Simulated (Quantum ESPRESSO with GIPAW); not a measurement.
# 19F assignment in KSbF6

The values are calculated: DFT, PBEsol, plane-wave PAW (pslibrary 1.0.0 recipes), scalar-relativistic, GIPAW shieldings (Quantum ESPRESSO with GIPAW, a patched development version). Shieldings are without the macroscopic shape term, which is common to all sites.

```cif
data_structure
_symmetry_space_group_name_H-M 'P 1'
_symmetry_Int_Tables_number 1
_cell_length_a 5.1885
_cell_length_b 5.1885
_cell_length_c 9.7064
_cell_angle_alpha 90.000
_cell_angle_beta 90.000
_cell_angle_gamma 90.000
_cell_volume 261.30
loop_
_atom_site_label
_atom_site_type_symbol
_atom_site_fract_x
_atom_site_fract_y
_atom_site_fract_z
_atom_site_occupancy
Sb1 Sb 0.00000 0.00000 0.50000 1
Sb2 Sb 0.00000 0.00000 0.00000 1
K3 K 0.50000 0.50000 0.25000 1
K4 K 0.50000 0.50000 0.75000 1
F5 F 0.73846 0.73846 0.00000 1
F6 F 0.81515 0.18485 0.86155 1
F7 F 0.18485 0.81515 0.13845 1
F8 F 0.18485 0.18485 0.63845 1
F9 F 0.73846 0.26154 0.50000 1
F10 F 0.26154 0.26154 0.00000 1
F11 F 0.81515 0.81515 0.63845 1
F12 F 0.18485 0.81515 0.86155 1
F13 F 0.18485 0.18485 0.36155 1
F14 F 0.26154 0.73846 0.50000 1
F15 F 0.81515 0.81515 0.36155 1
F16 F 0.81515 0.18485 0.13845 1
```

The cell is a computed entry of the Materials Project. The coordinates shown are those after relaxation (atoms relaxed).

The F sites:

```
site  atom no.  atoms in cell  site symmetry   surroundings     bonds (Å)
F(1)         5              4            m2m  bound to SbK2  1.92 to 2.99
F(2)         6              8              m   bound to SbK  1.91 to 2.55
```

The lines to be assigned:

```
line  σ_iso (ppm)  relative area  span (ppm)  skew
   A        217.2              1       243.2  1.00
   B        209.6              2       256.8  0.92
```

Simulated spectrum: 19F MAS at 60 kHz, 16.4 T (657.3 MHz), lines broadened by 2 ppm; the axis counts ppm from the isotropic position of the most shielded site, as −Δσ; rigid lattice, with dipolar and J couplings left out. Lines over 1.5 % of the strongest (ppm: area): 190.2: 0.03, 98.9: 0.34, 91.3: 0.16, 7.7: 1.00, 0.0: 0.52, -83.6: 0.19, -91.3: 0.09, -174.9: 0.09, -182.6: 0.04.

Q: Assign the lines to the sites.

By the calculation: A is F(1) (bound to SbK2); B is F(2) (bound to SbK). The areas settle A and B, whose multiplicities are unique.

Wall times in the study that this comes from, which may hold more runs than are used here (PBEsol, KSbF6, 16 atoms, k-mesh 4×4×2, cutoff 55 Ry), all on 4 MPI ranks of Arm Neoverse V1, shared host:

| program | run | wall time |
| --- | --- | --- |
| Quantum ESPRESSO | SCF | 51 s |
| Quantum ESPRESSO's gipaw.x | NMR shieldings | 5.3 min |

Each time is that of one step. Some steps read the files of earlier runs, which need not all be listed here.

[Banner, clock, file and message-heading lines were taken out of the pw.x and gipaw.x logs.]

[Logs are printed without paths, hosts, clocks, repeated set-up lines and the standing remarks that a program may print on its own settings, such as how far it seeks lower states.]

[Hosts, paths, dates, database ids (printed as entryN), source tags and the programs' standing remarks are cut or masked in the printed files.]

[This study's Quantum ESPRESSO runs used a patched development version (8.0dev).]
